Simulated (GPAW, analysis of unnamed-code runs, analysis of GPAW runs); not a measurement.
# Be on a Cd site in CdTe: local vibrational mode against experiment (GPAW), part 2 of 2

Subject: Be on a Cd site in CdTe. Wanted: its local vibrational mode, in one set-up (PBE, plane waves 500 eV, 32-site cell, PBE lattice, k: 2x2x2 shifted). The model is a cell of 32 host atoms with 1 Cd taken out and 1 Be put in. The frequencies come from force constants among the defect atom and its neighbours, with the masses of the isotopes named. A local or semilocal functional is the cheapest first rung.

GPAW 26.7.0; PBE, plane waves 500 eV, 32-site cell, PBE lattice, k: 2x2x2 shifted.

So far: The starting structure; Relaxation, charge 0.

## Step 2: Relaxation, charge 0 (continued)

Level of this step: GPAW plane-wave PAW DFT, PBE; relaxation of all atoms of a defect supercell (GPAW).

The steps of the relaxation:

```
step  energy less that of the first step (eV)
   0                                   0.0000
   1                                  -0.0719
   2                                  -0.6553
   3                                  -0.7005
   4                                  -0.7155
   5                                  -0.7539
   6                                  -0.7952
   7                                  -0.8170
   8                                  -0.8227
   9                                  -0.8237
  10                                  -0.8261
  11                                  -0.8282
  12                                  -0.8297
  13                                  -0.8306
  14                                  -0.8315
  15                                  -0.8331
  16                                  -0.8350
  17                                  -0.8364
  18                                  -0.8367
  19                                  -0.8368
  20                                  -0.8369
```

The atoms that moved most (Å):

```
atom      dx      dy      dz  length
Te22   0.183   0.183   0.183   0.317
Te19  -0.183   0.183  -0.183   0.317
Te23   0.183  -0.183  -0.183   0.317
Te28  -0.183  -0.183   0.183   0.317
 Cd9  -0.066  -0.066   0.011   0.095
Cd12  -0.066  -0.011   0.066   0.095
Cd16  -0.011  -0.066   0.066   0.095
 Cd1   0.066   0.066   0.011   0.095
```

Final coordinates:

```xyz
32
Lattice="-6.5990 6.5990 -6.5990 6.5990 6.5990 6.5990 6.5990 -6.5990 -6.5990" Properties=species:S:1:pos:R:3 pbc="T T T"
Cd    0.0665    0.0665    0.0106
Cd    6.6655   -3.3101   -3.3660
Cd    6.5326    0.0665   -0.0106
Cd    6.5326    3.3101    3.2330
Cd    3.2995   -3.2995   -6.5990
Cd    3.3101    0.0665   -3.2330
Be    3.2995    3.2995    0.0000
Cd    3.3101    6.5326    3.2330
Cd   -0.0665   -0.0665   -6.5885
Cd    0.0665    3.3101   -3.2330
Cd    0.0665    6.5326   -0.0106
Cd    6.5326    3.2889   -3.2330
Cd   -3.2995    3.2995   -6.5990
Cd   -3.3101    6.6655   -3.3660
Cd    3.2995    3.2995   -6.5990
Cd    3.2889    6.5326   -3.2330
Te    4.9306   -4.9798   -4.9188
Te    4.9798   -1.6685   -1.6802
Te    4.7662    1.8328    1.4667
Te    4.9798    4.9798    4.9680
Te    1.6685   -1.6193   -4.9188
Te    1.8328    1.8328   -1.4667
Te    1.8328    4.7662    1.4667
Te    8.2675    1.6193   -1.6802
Te   -1.6193    1.6685   -4.9188
Te   -1.6685    4.9798   -1.6802
Te    4.9798    1.6193   -4.9680
Te    4.7662    4.7662   -1.4667
Te   -4.9798    4.9306   -4.9188
Te    1.6193    1.6193   -8.2301
Te    1.6193    4.9798   -4.9680
Te    1.6193    8.2675   -1.6802
```

Neighbours of Be7 at the end:

```csv
atom,distance (Å)
Te28,2.540
Te19,2.540
Te23,2.540
Te22,2.540
Cd9,4.572
Cd12,4.572
Cd16,4.572
Cd11,4.572
Cd3,4.572
Cd8,4.572
Cd4,4.572
Cd10,4.572
Cd6,4.572
Cd1,4.572
Cd2,4.572
Cd14,4.572
```

From the first step to the last the energy fell by 0.837 eV, and the largest move was 0.32 Å (Te22 and 3 other atoms alike).

## Step 3: Atom Be7 moved by 0.015 A along x

Force constants come from the forces after small displacements; symmetry gives the rest. One such run is shown.

This step: GPAW plane-wave PAW DFT, PBE; single point of a defect supercell.

run.py

```python
import numpy as np
from ase.io import read, write
from ase.parallel import parprint, world
from gpaw import GPAW, PW

atoms = read('POSCAR')
calc = GPAW(mode=PW(500),
            xc='PBE',
            kpts={'size': (2, 2, 2), 'gamma': False},
            occupations={'name': 'fermi-dirac', 'width': 0.01},
            nbands=147,
            convergence={'density': 1e-06, 'forces': 0.0001},
            maxiter=150,
            symmetry={},
            txt='gpaw.txt')
atoms.calc = calc
energy = atoms.get_potential_energy()
forces = atoms.get_forces()
parprint(f'Energy: {energy:.6f} eV, largest force {np.linalg.norm(forces, axis=1).max():.4f} eV/A')
calc.write('gs.gpw')
write('final.xyz', atoms)
for s in range(calc.get_number_of_spins()):
    parprint('Levels (eV), spin', s, calc.get_eigenvalues(kpt=0, spin=s)[-16:].round(3))
```

POSCAR

```
Cd Be Cd Te
 1.0000000000000000
    -6.5990413770391516    6.5990413770391507   -6.5990413770391507
     6.5990413770391507    6.5990413770391507    6.5990413770391507
     6.5990413770391507   -6.5990413770391516   -6.5990413770391516
 Cd  Be  Cd  Te 
   6   1   9  16
Direct
  0.0042367017272051  0.0100754422045815  0.0042367017272051
  0.0042367706766136  0.2542367162354054  0.7600751197669359
  0.0058382487392867  0.4999995456128544  0.4957628355511053
[... 2 atom lines left out ...]
  0.2499994742782188  0.2558380389724877  0.4957628560086221
  0.2500004160816784  0.5011370335555907  0.2511369447941814
[... 1 atom line left out ...]
  0.4941603126397026 -0.0100762180748491  0.4941603126397026
[... 1 atom line left out ...]
  0.4957628355511054  0.4999995456128544  0.0058382487392868
  0.4941604869074384  0.7441605567267028  0.7399240913974695
[... 3 atom lines left out ...]
  0.7399240913974697  0.7441605567267029  0.4941604869074385
[... 2 atom lines left out ...]
  0.0277443350540328  0.5000003192100647  0.2500001993835373
[... 2 atom lines left out ...]
  0.2500004941233168  0.2777445745949180  0.2500004941233167
  0.2500001993835374  0.5000003192100648  0.0277443350540328
[... 4 atom lines left out ...]
  0.4722561205394776  0.7222559501723405  0.4722561205394774
[... 3 atom lines left out ...]
  0.7537289434653729  0.7491093277881521  0.2499998894900417
```

Run with:

```
$ OMP_NUM_THREADS=1 gpaw python run.py > stdout
```

What it wrote:

```text
__  _  _
 | _ |_)|_||  |
 |__||  | ||/\| - 26.7.0

Input parameters:
  mode=PW(ecut=500.0),
  convergence={'density': 1e-06, 'forces': 0.0001},
  kpts=MonkhorstPack(size=(2, 2, 2), gamma=False),
  maxiter=150,
  nbands=147,
  occupations=Occupations(name='fermi-dirac', width=0.01),
  symmetry=Symmetry(),
  xc=XC(name='PBE')

Diagonalizing LCAO Hamiltonian
Converting LCAO to pw mode

                                      Te
                                   Cd

                                        Cd
                              Te
                           Cd
                                Te Te
                                 Be
                      Te             Te
                   Cd  Cd          Cd Cd
                            Te              Te
                         Cd             Cd
             Te               Te  Te
                               Cd
                    Te              Te
                 Cd              Cd  Cd
                         Te
                      Cd
                           Te  Te
                            Cd

Atoms  # Å, Bohr magnetons
|    | symbol |         x |         y |         z |    initial magnetic moments |
|----|--------|-----------|-----------|-----------|-----------------------------|
|  0 |     Cd |  0.066488 |  0.066488 |  0.010572 | ( 0.0000,  0.0000,  0.0000) |
|  1 |     Cd |  6.665527 | -3.310090 | -3.366007 | ( 0.0000,  0.0000,  0.0000) |
|  2 |     Cd |  6.532550 |  0.066485 | -0.010569 | ( 0.0000,  0.0000,  0.0000) |
|  3 |     Cd |  6.532552 |  3.310087 |  3.233037 | ( 0.0000,  0.0000,  0.0000) |
|  4 |     Cd |  3.299518 | -3.299523 | -6.599040 | ( 0.0000,  0.0000,  0.0000) |
|  5 |     Cd |  3.310089 |  0.066483 | -3.233031 | ( 0.0000,  0.0000,  0.0000) |
|  6 |     Be |  3.314524 |  3.299524 | -0.000002 | ( 0.0000,  0.0000,  0.0000) |
|  7 |     Cd |  3.310087 |  6.532552 |  3.233037 | ( 0.0000,  0.0000,  0.0000) |
|  8 |     Cd | -0.066493 | -0.066493 | -6.588462 | ( 0.0000,  0.0000,  0.0000) |
|  9 |     Cd |  0.066483 |  3.310089 | -3.233031 | ( 0.0000,  0.0000,  0.0000) |
| 10 |     Cd |  0.066485 |  6.532550 | -0.010569 | ( 0.0000,  0.0000,  0.0000) |
| 11 |     Cd |  6.532551 |  3.288942 | -3.233029 | ( 0.0000,  0.0000,  0.0000) |
| 12 |     Cd | -3.299523 |  3.299518 | -6.599040 | ( 0.0000,  0.0000,  0.0000) |
| 13 |     Cd | -3.310090 |  6.665527 | -3.366007 | ( 0.0000,  0.0000,  0.0000) |
| 14 |     Cd |  3.299518 |  3.299518 | -6.599037 | ( 0.0000,  0.0000,  0.0000) |
| 15 |     Cd |  3.288942 |  6.532551 | -3.233029 | ( 0.0000,  0.0000,  0.0000) |
| 16 |     Te |  4.930552 | -4.979766 | -4.918796 | ( 0.0000,  0.0000,  0.0000) |
| 17 |     Te |  4.979766 | -1.668488 | -1.680245 | ( 0.0000,  0.0000,  0.0000) |
| 18 |     Te |  4.766198 |  1.832847 |  1.466675 | ( 0.0000,  0.0000,  0.0000) |
| 19 |     Te |  4.979766 |  4.979766 |  4.968008 | ( 0.0000,  0.0000,  0.0000) |
| 20 |     Te |  1.668491 | -1.619276 | -4.918796 | ( 0.0000,  0.0000,  0.0000) |
| 21 |     Te |  1.832848 |  1.832848 | -1.466679 | ( 0.0000,  0.0000,  0.0000) |
| 22 |     Te |  1.832847 |  4.766198 |  1.466675 | ( 0.0000,  0.0000,  0.0000) |
| 23 |     Te |  8.267532 |  1.619275 | -1.680245 | ( 0.0000,  0.0000,  0.0000) |
| 24 |     Te | -1.619276 |  1.668491 | -4.918796 | ( 0.0000,  0.0000,  0.0000) |
| 25 |     Te | -1.668488 |  4.979766 | -1.680245 | ( 0.0000,  0.0000,  0.0000) |
| 26 |     Te |  4.979767 |  1.619274 | -4.968012 | ( 0.0000,  0.0000,  0.0000) |
| 27 |     Te |  4.766197 |  4.766197 | -1.466678 | ( 0.0000,  0.0000,  0.0000) |
| 28 |     Te | -4.979766 |  4.930552 | -4.918796 | ( 0.0000,  0.0000,  0.0000) |
| 29 |     Te |  1.619275 |  1.619275 | -8.230073 | ( 0.0000,  0.0000,  0.0000) |
| 30 |     Te |  1.619274 |  4.979767 | -4.968012 | ( 0.0000,  0.0000,  0.0000) |
| 31 |     Te |  1.619275 |  8.267532 | -1.680245 | ( 0.0000,  0.0000,  0.0000) |

Unit cell  # Å
| periodic |         x |         y |         z |   lengths |     angles |
|----------|-----------|-----------|-----------|-----------|------------|
|      yes | -6.599041 |  6.599041 | -6.599041 | 11.429875 | 109.471221 |
|      yes |  6.599041 |  6.599041 |  6.599041 | 11.429875 | 109.471221 |
|      yes |  6.599041 | -6.599041 | -6.599041 | 11.429875 | 109.471221 |

Number of symmetries: 1
Symmetry operations  # r_c * U_cc + t_c -> r_c
|   | kind |            matrix            |
|---|------|------------------------------|
| 0 |  E   |  1, 0, 0,  0, 1, 0,  0, 0, 1 |

BZ-sampling:
  Number of BZ points: 8
  Number of IBZ points: 4

  Monkhorst-Pack size: [2, 2, 2]
  Monkhorst-Pack shift: [0, 0, 0]

K-points  # in reciprocal-cell coordinates
|   |                                coordinates |     weight |
|---|--------------------------------------------|------------|
| 0 | (  0.25000000,  -0.25000000,  -0.25000000) | 0.25000000 |
| 1 | (  0.25000000,  -0.25000000,   0.25000000) | 0.25000000 |
| 2 | (  0.25000000,   0.25000000,  -0.25000000) | 0.25000000 |
| 3 | (  0.25000000,   0.25000000,   0.25000000) | 0.25000000 |

Plane wave coefficients: 29240
Cutoff: 500.0 eV

Spin-components: 1 (collinear spins)
Bands:           147
Projectors:      173
Spin-degeneracy: 2
Datatype:        complex128

Density:
  Valence electrons: 278.0
  Components: 1
  Grid points: [60 60 60]
  Charge: 0.0  # |e|

Potential:
  Grid points: [60 60 60]

species:
  Cd:
    name:    Cadmium
    Z:       48.0
    valence: 12
    core:    36
    charge:  0.0  # [|e|]
    compensation charges:
      type: gauss
      rc: 0.38  # [Å]
      lmax: 2
    cutoffs:
      filter: 2.12  # [Å]
      core: 2.62  # [Å]
    projectors
    | kind |    occ | energy [eV] | rcut [Å] |
    |------|--------|-------------|----------|
    |   5s |  2.000 |      -5.655 |    1.191 |
    |   5p |  0.000 |      -1.186 |    1.228 |
    |   4d | 10.000 |     -11.739 |    1.164 |
    |    s |        |      21.556 |    1.191 |
    |    p |        |      26.026 |    1.228 |
    |    d |        |      15.473 |    1.164 |

    Using partial waves for Cd as LCAO basis

  Be:
    name:    Beryllium
    Z:       4.0
    valence: 2
    core:    2
    charge:  0.0  # [|e|]
    compensation charges:
      type: gauss
      rc: 0.25  # [Å]
      lmax: 2
    cutoffs:
      filter: 1.42  # [Å]
      core: 1.77  # [Å]
    projectors
    | kind |    occ | energy [eV] | rcut [Å] |
    |------|--------|-------------|----------|
    |   2s |  2.000 |      -5.610 |    0.794 |
    |   2p |  0.000 |      -2.018 |    0.794 |
    |    s |        |      21.602 |    0.794 |

    Using partial waves for Be as LCAO basis

  Te:
    name:    Tellurium
    Z:       52.0
    valence: 6
    core:    46
    charge:  0.0  # [|e|]
    compensation charges:
      type: gauss
      rc: 0.36  # [Å]
      lmax: 2
    cutoffs:
      filter: 2.09  # [Å]
      core: 3.17  # [Å]
    projectors
    | kind |    occ | energy [eV] | rcut [Å] |
    |------|--------|-------------|----------|
    |   5s |  2.000 |     -15.089 |    1.180 |
    |   5p |  4.000 |      -5.955 |    1.196 |
    |    s |        |      12.123 |    1.180 |
    |    p |        |      21.256 |    1.196 |
    |    d |        |       0.000 |    1.238 |

    Using partial waves for Te as LCAO basis

Reference energy: -5239645.894961  # eV

eigensolver:
  PPCG
  Converge bands: occupied
  niter=2

density mixing:
  MSR1-Mixer
  Pratt-step length: 0.05
  Maximum mixing coefficient: 0.75
  Old densities: 10
  SVD Regularization: 0.005
  Good broyden scale: 1.0
  Trust region scale: 1.0
  Backstep threshold: 4.0
  History deletion threshold: 6.0
  Fourier metric: weight=20.0, sigma=0.015

occupation numbers:
  Fermi-Dirac:
    width: 0.0100  # eV

poisson solver:
  ecut: 4000.0  # eV

xc functional:
  name: PBE with 2 nearest neighbor stencil

convergence criteria:
- Maximum integral of absolute [dens]ity change: 1e-06 electrons / valence electron
- Maximum change in the atomic [forces] across last 2 cycles: 0.0001 eV/Ang OR
Maximum error relative to the maximum force is below inf
- Maximum [total energy] change in last 3 cyles: 0.0005 eV / valence electron
- Maximum integral of absolute [eigenst]ate change: 4e-08 eV^2 / valence electron
maximum number of iterations: 150

SCF iterations
|iter     | |      energy | eigst |  dens |force |
|---------|-|-------------|-------|-------|------|
|iter:   1| |  -86.917922 | -0.42 |       |      |
|iter:   2| |  -86.140441 | -1.89 | -1.23 |      |
|iter:   3| |  -83.382053 | -1.14 | -1.28 |      |
|iter:   4| |  -83.344384 | -2.35 | -1.68 |      |
|iter:   5| |  -83.340119c| -2.70 | -2.15 |      |
|iter:   6| |  -83.330176c| -3.35 | -2.57 |      |
|iter:   7| |  -83.330427c| -4.41 | -2.92 |      |
|iter:   8| |  -83.330474c| -5.53 | -3.51 |      |
|iter:   9| |  -83.330496c| -6.33 | -3.80 |      |
|iter:  10| |  -83.330498c| -6.97 | -4.27 |      |
|iter:  11| |  -83.330498c| -7.46c| -4.87 |      |
|iter:  12| |  -83.330498c| -7.65c| -5.26 |      |
|iter:  13| |  -83.330498c| -8.00c| -5.70 |      |
|iter:  14| |  -83.330498c| -8.37c| -5.95 |      |
|iter:  15| |  -83.330498c| -8.68c| -6.37c|      |
|iter:  16| |  -83.330498c| -8.95c| -6.56c|-4.72c|

Converged in 16 steps
Energy contributions relative to reference atoms: (reference = -5239645.894961)

Energy contributions:
  Kinetic:         218.750949
  Coulomb:        -208.601255
  Zero:              4.195786
  External:          0.000000
  Xc:              -97.675978
  Entropy:          -0.000000
  Spinorbit:         0.000000
  ----------------------------
  Free energy:     -83.330498
  Extrapolated:    -83.330498

dipole moment: (43.436029, 43.439007, 305.597425)  # |e|*Ang

Fermi level: 3.682
Eigenvalues  # (at kpt = [0.250, -0.250, -0.250])
| band index |      eig [eV] | occ [0-2] |
|------------|---------------|-----------|
|          0 |        -7.745 |     2.000 |
|        ... |               |           |
|        131 |         2.255 |     2.000 |
|        132 |         2.279 |     2.000 |
|        133 |         2.374 |     2.000 |
|        134 |         2.378 |     2.000 |
|        135 |         2.391 |     2.000 |
|        136 |         2.433 |     2.000 |
|        137 |         2.713 |     2.000 |
|        138 |         2.714 |     2.000 |
|        139 |         4.876 |     0.000 |
|        140 |         5.280 |     0.000 |
|        141 |         5.424 |     0.000 |
|        142 |         5.425 |     0.000 |
|        143 |         5.441 |     0.000 |
|        144 |         5.826 |     0.000 |
|        145 |         5.889 |     0.000 |
|        146 |         5.890 |     0.000 |

Gap: 2.156 eV
Transition (v -> c):
  (s=0, k=0, n=138, [0.25, -0.25, -0.25]) -> (s=0, k=3, n=139, [0.25, 0.25, 0.25])
Direct/indirect transitions are different
Direct gap: 2.162 eV
Transition at: (s=0, k=3, n=138, [0.25, 0.25, 0.25])

Forces  # eV/Ang
|        x |        y |        z |
|----------|----------|----------|
|  0.00598 |  0.00501 |  0.00011 |  # Cd   0
|  0.00599 | -0.00013 | -0.00501 |  # Cd   1
| -0.00146 |  0.00244 | -0.00421 |  # Cd   2
| -0.00146 |  0.00423 | -0.00244 |  # Cd   3
| -0.00194 | -0.00000 |  0.00001 |  # Cd   4
| -0.00202 |  0.00642 |  0.00642 |  # Cd   5
| -0.06119 | -0.00000 | -0.00000 |  # Be   6
| -0.00201 | -0.00643 | -0.00642 |  # Cd   7
| -0.00144 | -0.00242 |  0.00421 |  # Cd   8
|  0.00599 |  0.00012 |  0.00501 |  # Cd   9
[...]
|  0.01860 |  0.01046 | -0.01045 |  # Te  27
|  0.00556 |  0.00027 | -0.00490 |  # Te  28
|  0.00555 |  0.00490 | -0.00027 |  # Te  29
|  0.00556 | -0.00491 |  0.00028 |  # Te  30
|  0.00556 | -0.00028 |  0.00490 |  # Te  31

# Writing to gs.gpw (mode='')
```

At this level the gap is 2.16 eV on the k-mesh of the self-consistent run, which can miss the band edges.

## Step 4: Local vibrational modes

Analysis of the runs above: force constants by central differences of GPAW plane-wave PAW DFT, PBE forces among the atoms nearest to a defect, the others at rest.

The modes with the largest weight on the probed atoms (the light atom of a pair), for the masses of each isotope. Modes of the displaced atoms (local only where they lie over the host's phonons):

| isotopes | mode (cm⁻¹) | share of the defect atoms |
| --- | --- | --- |
| nat | 355.6 | 0.972 |
| nat | 355.6 | 0.972 |
| nat | 355.6 | 0.972 |

## Step 5: Summary of results

| Quantity | Value |
| --- | --- |
| distance from the defect atom to its nearest neighbour | 2.540 Å |
| threefold local mode of Be | 356 cm⁻¹ |

Threefold local mode of Be: computed 356 cm⁻¹, measured 390 cm⁻¹; 34 cm⁻¹ (9 %) below the measurement. Only the named neighbours move, so modes near the host's band are approximate.

[Logs are printed without paths, hosts, clocks, repeated set-up lines and the standing remarks that a program may print on its own settings, such as how far it seeks lower states.]

[Hosts, paths, dates, database ids (printed as entryN), source tags and the programs' standing remarks are cut or masked in the printed files.]

[For some hosts the program warned that the k-mesh of the response run may be too coarse for force constants and the static dielectric constant; such warnings are not shown here.]
